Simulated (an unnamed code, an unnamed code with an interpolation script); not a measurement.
**From a coarse GW mesh to bands everywhere: MgF2 (Sellaite)**

Aim: the G0W0 bands of MgF2 (Sellaite) along the symmetry lines, with the gap off the mesh.

Method: PBE, Wannier functions and G0W0, plane waves, PAW, in the unnamed code.

### 1. Starting point

Symmetry: P4_2/mnm, No. 136, tetragonal system. The conventional cell has a = 4.625 Å, b = 4.625 Å, c = 3.052 Å, α = 90.00°, β = 90.00°, γ = 90.00°. Nearest to Mg lie 6 F at 1.98 to 2.00 Å. F has 3 Mg at 1.98 to 2.00 Å nearest. Farther neighbours and most contacts between anions are not listed.

The cell and positions come from the Crystallography Open Database and are kept as given unless a step says otherwise.

### 2. PBE bands

The cheap functional maps the bands first; the places of the edges decide which points the dearer methods must see.

This step: DFT, PBE, plane waves, PAW; PAW set soft_1.

Contents of input.yaml:

```yaml
crystal:
  lattice:
    - [4.625, 0.0, 0.0]
    - [0.0, 4.625, 0.0]
    - [0.0, 0.0, 3.052]
  atoms:
    - { symbol: Mg, position: [0.0, 0.0, 0.0] }
    - { symbol: Mg, position: [0.5, 0.5, 0.5] }
    - { symbol: F, position: [0.303, 0.303, 0.0] }
    - { symbol: F, position: [0.197, 0.803, 0.5] }
    - { symbol: F, position: [0.697, 0.697, 0.0] }
    - { symbol: F, position: [0.803, 0.197, 0.5] }
kpoints:
  mp_grid: { grid: [4, 4, 6] }
  band_path:
    path:
      - [[0.0, 0.0, 0.0], [0.0, 0.5, 0.0], [0.5, 0.5, 0.0], [0.0, 0.0, 0.0], [0.0, 0.0, 0.5], [0.0, 0.5, 0.5], [0.5, 0.5, 0.5], [0.0, 0.0, 0.5]]
      - [[0.0, 0.5, 0.0], [0.0, 0.5, 0.5]]
      - [[0.5, 0.5, 0.0], [0.5, 0.5, 0.5]]
    npoints: 10
hamiltonian:
  xc: pbe
  pseudopotentials: { kind: paw, paw: { folder: soft_1 } }
scf:
  occupations: { method: fermi_dirac, width: 0.02 }
  n_extra_bands: 34
output:
  eigenvalues: true
  fatbands: true
  write_density: true
  write_potential: true
  elf: true
  volumetric_format: npy
```

The run is started by

```sh
$ dft run input.yaml --threads 3 --pin off --max-ram 92160MiB --backend cuda --events-out ev --progress --plain --runs-dir out --devices 1 --max-vram 13GiB
```

Numbers of over 12 decimals in the logs are rounded to 6 here.

The program printed:

```text
scf.n_extra_bands = 34 over 24 filled bands (N_el = 48.0): the run solves 58 bands
GPUs: using 1 of 1 available (devices: 1).
Engine: dft, x86_64-unknown-linux-gnu
Pseudopotentials: kind: paw
Pseudopotential: Mg, paw, valence charge 10, recommended cutoff 420 eV (normal), soft_1/Mg.paw
Pseudopotential: F, paw, valence charge 7, recommended cutoff 420 eV (normal), soft_1/F.paw
Functional definition: PBE
  parameter kappa = 0.804
  parameter beta = 0.066725
  exchange = pbe_x(kappa = kappa, mu = beta*pi^2/3)
  correlation = pbe_c(beta = beta)
device memory: the entry about to start is reckoned to put 1.6 GiB on a device that reports 51.3 GiB free (of which the cap on the GPU budget leaves the run 13.0 GiB)
GPU FFT provider: cuFFT
GPU libraries: cuBLAS 13.8.2, cuFFT 12.4.0, cuSOLVER 12.3.4
Crystal: 6 atoms, lattice volume = 65.284 Å³
Basis set: ecut = 420 eV, 1259 PW (Γ)
Bands: 58, of which v1, the nominal top of the filled ones, is band 24 counted from 1 (23 counted from 0)
Symmetry: 16 space group operations
Space group: P42/mnm (ITA 136), of the structure as read, at distance tolerance 4.0e-5 Å
k-points: 24 of 96
Non-local potential: Mg, projectors of the file, l = 0: 3, l = 1: 2, l = 2: 1
Non-local potential: F, projectors of the file, l = 0: 2, l = 1: 2, l = 2: 1
PAW form: soft (Blöchl's): semilocal exchange-correlation on the pseudo side does not see the compensation charge
PAW one-centre angular grid: Mg, 110 points (default); XC on 64 Gauss nodes
PAW one-centre angular grid: F, 110 points (default); XC on 64 Gauss nodes
Initial density: superposition of atomic densities (chi_scale 0.1, normalization cell, long waves kept (reshape's long-wave potential 0.01 eV rms))
Initial wavefunctions: pseudopotential atomic-orbital guess
GPU buffer pool allocated for 24576 grid points (all kernels)
GPU transforms: local potential and band sums: pruned to the plane-wave sphere, on 32×32×24
Functional: x = pbe(κ = 0.804, μ = 0.219515), c = pbe(β = 0.066725)
SCF iter   1: F=—  HF=-7092.753032 eV  |F-HF|=—  |Δ(HF+E_count)|=         —  Δρ=1.09e-1  dr2=5.28e0  ethr=3.10e-3  ⟨swp⟩=6.0  Hψ=6935  notcnv=0  defer=331
preconditioner: auto → Resta (q_TF=auto, 2.592 Å⁻¹)  ε∞=1.7  [insulator: Δε(μ)=5.729 eV  Ē_g=30.117 eV  σ=0.020 eV  W_gap=1.00  n_scr=18 (ndim 8)  ℏωp=26.0 eV  f_vac=0.001  D(μ)=0.00/eV (n_scr^D=0)  ε∞_Penn≈1.7]
SCF iter   2: F=—  HF=-7091.285656 eV  |F-HF|=—  |Δ(HF+E_count)|=    1.47e0  Δρ=4.38e-2  dr2=1.09e0  ethr=3.10e-3  ⟨swp⟩=2.0  Hψ=2233  notcnv=0  defer=720
SCF iter   3: F=—  HF=-7091.070982 eV  |F-HF|=—  |Δ(HF+E_count)|=   2.15e-1  Δρ=6.89e-3  dr2=3.85e-2  ethr=2.26e-3  ⟨swp⟩=2.9  Hψ=1347  notcnv=0  defer=720
SCF iter   4: F=—  HF=-7091.070352 eV  |F-HF|=—  |Δ(HF+E_count)|=   6.30e-4  Δρ=1.12e-3  dr2=6.94e-4  ethr=8.02e-5  ⟨swp⟩=2.0  Hψ=2280  notcnv=0  defer=720
SCF iter   5: F=—  HF=-7091.070926 eV  |F-HF|=—  |Δ(HF+E_count)|=   5.74e-4  Δρ=3.79e-4  dr2=3.74e-5  ethr=1.44e-6  ⟨swp⟩=3.0  Hψ=1340  notcnv=0  defer=720
SCF iter   6: F=—  HF=-7091.071136 eV  |F-HF|=—  |Δ(HF+E_count)|=   2.10e-4  Δρ=3.85e-5  dr2=5.96e-7  ethr=7.80e-8  ⟨swp⟩=2.0  Hψ=1196  notcnv=0  defer=720
SCF iter   7: F=-7091.071138 eV  HF=-7091.071138 eV  |F-HF|=1.56e-8  |Δ(HF+E_count)|=   1.59e-6  Δρ=5.30e-6  dr2=9.10e-9  ethr=2.08e-10  ⟨swp⟩=11.8  Hψ=8823  notcnv=0
SCF 1 converged in 7 iterations: F = -7091.071138 eV  dr2 = 9.10e-9
[...]
device memory: the entry about to start is reckoned to put 1.7 GiB on a device that reports 45.1 GiB free (of which the cap on the GPU budget leaves the run 13.0 GiB)
NSCF: frozen V_eff on 93 k-points
SCF converged after 7 iterations
Free energy (F): -7091.071138 eV
Harris-Foulkes:  -7091.071138 eV  (|F-HF|=1.56e-8)
Internal energy: -7091.071138 eV  (E = F + TS)
E sigma→0 (E₀):  -7091.071138 eV
Fermi energy:    5.962730 eV
--- Per-component energies (eV) ---
  E_band       = -820.031383
  E_kinetic    = 940.751739
  E_local      = -5514.179726  (includes V_loc(G=0)·N_el)
  E_nonlocal   = 738.582041
  E_hartree    = 1931.568941
  E_xc         = -364.938332
  E_vxc        = -468.461337  (∫ρ·V_xc dr)
  E_paw        = -1423.293382  (= ΣΔE_a)
  E_vpaw       = -379.860117  (= ΣTr[D̂ρ^β])
  E_aug_tail   = 0.002405  (compensation charges beyond the density's cutoff)
  E_ewald      = -3399.564823
  E_smearing   = -0.000000  (= −TS)
  E_closure    = -0.000000  (closes the sum)
  Σ components = -7091.071138   (vs F -7091.071138, Δ=0.00e0)
--- Band table (eV; the first three rows and the last of 24) ---
  k-point 0: bands = [... 20 lower, 1.6724, 2.0756, 2.0756, 2.3953, 9.5301, 14.6873, 14.6873, 16.1661, ... 30 higher]
  k-point 1: bands = [... 20 lower, 1.1893, 1.9846, 1.9846, 2.2606, 10.3264, 15.2910, 15.2910, 16.4639, ... 30 higher]
  k-point 2: bands = [... 20 lower, 0.8074, 1.7429, 1.7429, 1.8596, 12.1529, 16.0432, 16.5998, 16.5998, ... 30 higher]
  k-point 23: bands = [... 20 lower, 1.7878, 1.7878, 1.9174, 1.9174, 15.7375, 15.7375, 15.7485, 15.7485, ... 30 higher]
```

The job ended after 8.6 s (1 × NVIDIA H100 80GB HBM3 (shared by 6 runs) with 3 threads of AMD EPYC 7R13 (Zen 3), shared host; peak memory 0.93 GiB; 9.4 s of CPU time).

In the SCF lines HF is the Harris–Foulkes energy and dr2 the Hartree energy of the density residual, in eV; the loop may stop once dr2 is under the threshold and the program's other checks hold. Hψ counts applications of the Hamiltonian.

Numbers from this step:

* filled bands: 24
* gap: 7.135 eV
* valence top at: Γ
* conduction bottom at: Γ
* least direct gap: 7.135 eV

The gap is direct, at Γ.

ELF in the ab plane at fractional z = 0.000, with atoms of Mg and F within 0.2 Å of it. It is the smooth field of the valence electrons, not physical close to the nuclei.

Values, 14 rows by 14 columns, each cell a mean:
```
0.23 0.31 0.13 0.01 0.02 0.01 0.01 0.06 0.20 0.31 0.26 0.08 0.20 0.29
0.26 0.17 0.03 0.02 0.02 0.01 0.04 0.30 0.57 0.69 0.70 0.43 0.13 0.20
0.04 0.02 0.02 0.02 0.02 0.02 0.12 0.55 0.77 0.79 0.79 0.77 0.43 0.08
0.02 0.02 0.02 0.02 0.01 0.03 0.20 0.67 0.79 0.64 0.61 0.79 0.70 0.26
0.03 0.01 0.01 0.01 0.02 0.03 0.17 0.63 0.77 0.66 0.64 0.79 0.69 0.31
0.02 0.01 0.03 0.07 0.10 0.07 0.07 0.40 0.71 0.77 0.79 0.77 0.57 0.20
0.01 0.06 0.22 0.41 0.48 0.35 0.12 0.11 0.40 0.63 0.67 0.55 0.30 0.06
0.04 0.28 0.60 0.76 0.78 0.74 0.51 0.12 0.07 0.17 0.20 0.12 0.04 0.01
0.08 0.45 0.75 0.78 0.69 0.75 0.74 0.35 0.07 0.03 0.03 0.02 0.01 0.01
0.09 0.50 0.78 0.72 0.52 0.69 0.78 0.48 0.10 0.02 0.01 0.02 0.02 0.02
0.04 0.32 0.73 0.79 0.72 0.78 0.76 0.41 0.07 0.01 0.02 0.02 0.02 0.01
0.15 0.11 0.36 0.73 0.78 0.75 0.60 0.22 0.03 0.01 0.02 0.02 0.03 0.13
0.29 0.25 0.11 0.32 0.50 0.45 0.28 0.06 0.01 0.01 0.02 0.02 0.17 0.31
0.13 0.29 0.15 0.04 0.09 0.08 0.04 0.01 0.02 0.03 0.02 0.04 0.26 0.23
```
Columns run along a (4.6 Å), rows up along b (4.6 Å). Atoms in or near the plane, at fractional coordinates: Mg at (0.00, 0.00), F at (0.30, 0.30), F at (0.70, 0.70).

Electrostatic potential energy in the ab plane at fractional z = 0.000, with atoms of Mg and F within 0.2 Å of it. With pseudopotentials it is smooth inside the atoms' cores, unlike the true potential.

Ten even steps from '0' (-63 eV) to '9' (11 eV), each cell a mean:
```
01699999999850
46899999998875
88999999855788
99999999533589
99999999533599
99999999855899
99999999999999
99987899999999
99853489999999
99732379999999
89843589999999
67887899999986
03799999999861
00689999999840
```
Columns run along a (4.6 Å; values clipped at the 3rd and 97th percentile), rows up along b (4.6 Å). Atoms in or near the plane, at fractional coordinates: Mg at (0.00, 0.00), F at (0.30, 0.30), F at (0.70, 0.70).

### 3. Wannier functions (F:2p Mg:3s) on 8×8×12

Localised functions give a small Hamiltonian that interpolates between mesh points at no cost.

This step: maximally localised Wannier functions, PBE, plane waves, PAW; PAW set soft_1.

input.yaml, the sections that differ from step 2:

```yaml
kpoints:
  mp_grid: { grid: [4, 4, 6] }
scf:
  occupations: { method: fixed }
  n_extra_bands: 34
output:
  wannier:
    kmesh: [8, 8, 12]
    projections: [{ species: F, l: p, shell: 2 }, { species: Mg, l: s, shell: 3 }]
    minimise: true
    write_hr: true
    seedname: w
    conv_tol: 1.0e-06
    max_iter: 20000
    stability_check: false
    disentanglement:
      window: [-1.81, 18.88]
      frozen_window: [-1.81, 11.93]
      conv_tol: 1.0e-08
# crystal, hamiltonian: as in step 2
```

The program printed:

```text
[...]
GPUs: using 1 of 1 available (devices: 1).
[...]
GPU FFT provider: cuFFT
GPU libraries: cuBLAS 13.8.2, cuFFT 12.4.0, cuSOLVER 12.3.4
Crystal: 6 atoms, lattice volume = 65.284 Å³
Basis set: ecut = 420 eV, 1259 PW (Γ)
Bands: 58, of which v1, the nominal top of the filled ones, is band 24 counted from 1 (23 counted from 0)
Symmetry: 16 space group operations
[...]
k-points: 24 of 96
[...]
GPU buffer pool allocated for 24576 grid points (all kernels)
[...]
SCF iter   1: F=—  HF=-7092.753178 eV  |F-HF|=—  |Δ(HF+E_count)|=         —  Δρ=1.10e-1  dr2=5.28e0  ethr=3.10e-3  ⟨swp⟩=4.0  Hψ=5085  notcnv=0  defer=756
[...]
SCF iter   8: F=-7091.071138 eV  HF=-7091.071138 eV  |F-HF|=6.59e-10  |Δ(HF+E_count)|=   1.44e-7  Δρ=1.27e-6  dr2=6.15e-10  ethr=9.27e-11  ⟨swp⟩=2.0  Hψ=4297  notcnv=0
SCF 1 converged in 8 iterations: F = -7091.071138 eV  dr2 = 6.15e-10
[...]
NSCF: frozen V_eff on 24 k-points, pencils in batches of 32, up to order 232
the band table was solved once the SCF had ended and its energy, with any forces and stress, was formed, with the checks that follow a solve (5175 applications of the Hamiltonian). They found nothing against the state; the energy, forces and stress were not computed again (output.eigenvalues in the input reference)
[...]
NSCF: frozen V_eff on 109 k-points
the Wannier pass solved 109 of the 768 points of its mesh, and has the states at the others by symmetry: states obtained by the crystal's operations at points that were solved too leave a residual of 2.29e-13 eV (read by the count's bands and the next), within 6.67e-6 eV
SCF converged after 8 iterations
Free energy (F): -7091.071138 eV
[...]
Internal energy: -7091.071138 eV  (E = F + TS)
E sigma→0 (E₀):  -7091.071138 eV
Fermi energy:    2.395302 eV
[...]
--- Band table (eV; the first three rows and the last of 24) ---
  k-point 0: bands = [... 20 lower, 1.6725, 2.0757, 2.0757, 2.3953, 9.5302, 14.6874, 14.6874, 16.1661, ... 30 higher]
  k-point 1: bands = [... 20 lower, 1.1893, 1.9847, 1.9847, 2.2607, 10.3264, 15.2910, 15.2910, 16.4640, ... 30 higher]
  k-point 2: bands = [... 20 lower, 0.8075, 1.7429, 1.7429, 1.8596, 12.1530, 16.0433, 16.5998, 16.5998, ... 30 higher]
  k-point 23: bands = [... 20 lower, 1.7879, 1.7879, 1.9175, 1.9175, 15.7375, 15.7375, 15.7486, 15.7486, ... 30 higher]
Wannier search: line search 1 of at most 20000: gauge-dependent spread (as the search counts it) 0.5511674 Å², largest recent change 3.5e-2 Å² against conv_tol 1.0e-6 Å², 0 stops escaped
```

Run time: 20 s. Hardware: 1 × NVIDIA H100 80GB HBM3 (shared by 6 runs) with 3 threads; peak memory 1.2 GiB; 34 s of CPU time.

This step gave:

| Property | Result |
| --- | --- |
| gauge-invariant spread | 13.49 Å² |
| diagonal spread | 6.10e-4 Å² |
| off-diagonal spread | 0.4576 Å² |
| total spread | 13.94 Å² |
| least projectability | 0.5536 |
| localisation steps | 50 |
| disentanglement steps | 340 |
| r.m.s. interpolation error | 0.003767 eV |
| r.m.s. error near the gap | 0.004643 eV |

Near the gap the model misses directly solved bands by 4.6 meV r.m.s. and by 119 meV at most in the window tested. This tests the starting bands, not the corrections carried with them.

Wannier functions, by row:

| function | x (Å) | y (Å) | z (Å) | spread (Å²) | nearest atom | distance (Å) |
| --- | --- | --- | --- | --- | --- | --- |
| 1 | 1.412 | 1.412 | 0 | 0.559 | F3 | 0.015 |
| 2 | 1.4 | 1.4 | 0 | 0.568 | F3 | 0.002 |
| 3 | 1.4 | 1.4 | 0 | 0.568 | F3 | 0.002 |
| 4 | 0.9 | 3.725 | 1.526 | 0.559 | F4 | 0.015 |
| 5 | 0.913 | 3.713 | 1.526 | 0.568 | F4 | 0.002 |
| 6 | 0.912 | 3.712 | 1.526 | 0.568 | F4 | 0.002 |
| 7 | 3.213 | 3.213 | 0 | 0.559 | F5 | 0.015 |
| 8 | 3.225 | 3.225 | 0 | 0.568 | F5 | 0.002 |
| 9 | 3.225 | 3.225 | 0 | 0.568 | F5 | 0.002 |
| 10 | 3.725 | 0.9 | 1.526 | 0.559 | F6 | 0.015 |
| 11 | 3.712 | 0.912 | 1.526 | 0.568 | F6 | 0.002 |
| 12 | 3.713 | 0.913 | 1.526 | 0.568 | F6 | 0.002 |
| 13 | 0 | 0 | 0 | 3.583 | Mg1 | 0 |
| 14 | 2.313 | 2.313 | 1.526 | 3.583 | Mg2 | 0 |

Frozen up to 9.53 eV; above it the model need not follow the bands. Electronic bands along the path, in eV, zero at the valence-band top:

| point | band 21 | band 22 | band 23 | band 24 | band 25 | band 26 |
| --- | --- | --- | --- | --- | --- | --- |
| Γ | -0.72 | -0.32 | -0.32 | 0.00 | 7.13 | 14.52 |
| halfway | -0.82 | -0.80 | -0.36 | -0.15 | 7.88 | 12.64 |
| X | -0.97 | -0.97 | -0.38 | -0.38 | 9.79 | 9.79 |
| halfway | -1.06 | -1.06 | -0.51 | -0.51 | 10.38 | 10.38 |
| M | -0.94 | -0.94 | -0.77 | -0.77 | 11.25 | 11.25 |
| halfway | -1.06 | -0.88 | -0.49 | -0.27 | 8.52 | 11.92 |
| Γ | -0.72 | -0.32 | -0.32 | 0.00 | 7.13 | 14.52 |
| halfway | -1.60 | -0.52 | -0.52 | -0.30 | 8.77 | 14.80 |
| Z | -1.15 | -1.15 | -0.85 | -0.85 | 12.57 | 12.57 |
| halfway | -0.94 | -0.94 | -0.76 | -0.76 | 13.22 | 13.22 |
| R | -0.73 | -0.73 | -0.66 | -0.66 | 13.74 | 13.74 |
| halfway | -0.71 | -0.71 | -0.57 | -0.57 | 13.92 | 13.92 |
| A | -0.61 | -0.61 | -0.48 | -0.48 | 14.12 | 14.12 |
| halfway | -0.87 | -0.76 | -0.70 | -0.69 | 13.40 | 13.69 |
| Z | -1.15 | -1.15 | -0.85 | -0.85 | 12.57 | 12.57 |
| jump to X | -0.97 | -0.97 | -0.38 | -0.38 | 9.79 | 9.79 |
| halfway | -0.91 | -0.91 | -0.47 | -0.47 | 11.30 | 11.30 |
| R | -0.73 | -0.73 | -0.66 | -0.66 | 13.74 | 13.74 |
| jump to M | -0.94 | -0.94 | -0.77 | -0.77 | 11.25 | 11.25 |
| halfway | -0.69 | -0.69 | -0.62 | -0.62 | 12.28 | 12.28 |
| A | -0.61 | -0.61 | -0.48 | -0.48 | 14.12 | 14.12 |

The same for Kohn-Sham, solved directly:

| point | band 21 | band 22 | band 23 | band 24 | band 25 | band 26 |
| --- | --- | --- | --- | --- | --- | --- |
| Γ | -0.72 | -0.32 | -0.32 | 0.00 | 7.13 | 12.29 |
| X | -0.97 | -0.97 | -0.38 | -0.38 | 9.54 | 9.54 |
| M | -0.94 | -0.94 | -0.77 | -0.77 | 11.25 | 11.25 |
| Γ | -0.72 | -0.32 | -0.32 | 0.00 | 7.13 | 12.29 |
| Z | -1.15 | -1.15 | -0.85 | -0.85 | 11.87 | 11.87 |
| R | -0.73 | -0.73 | -0.66 | -0.66 | 12.78 | 12.78 |
| A | -0.61 | -0.61 | -0.48 | -0.48 | 13.34 | 13.34 |
| Z | -1.15 | -1.15 | -0.85 | -0.85 | 11.87 | 11.87 |
| X | -0.97 | -0.97 | -0.38 | -0.38 | 9.54 | 9.54 |
| R | -0.73 | -0.73 | -0.66 | -0.66 | 12.78 | 12.78 |
| M | -0.94 | -0.94 | -0.77 | -0.77 | 11.25 | 11.25 |
| A | -0.61 | -0.61 | -0.48 | -0.48 | 13.34 | 13.34 |

[end of part 1 of 2]

[Paths, hosts, dates, memory and timing lines, banners, echoed tables and standing remarks are left out of the program output.]

[Logs are printed without paths, hosts, clocks, repeated set-up lines and the standing remarks that a program may print on its own settings, such as how far it seeks lower states.]

[Runs of the session that timed out or met a known fault of the program may be left out.]

[Hosts, paths, dates, database ids (printed as entryN), source tags and the programs' standing remarks are cut or masked in the printed files.]
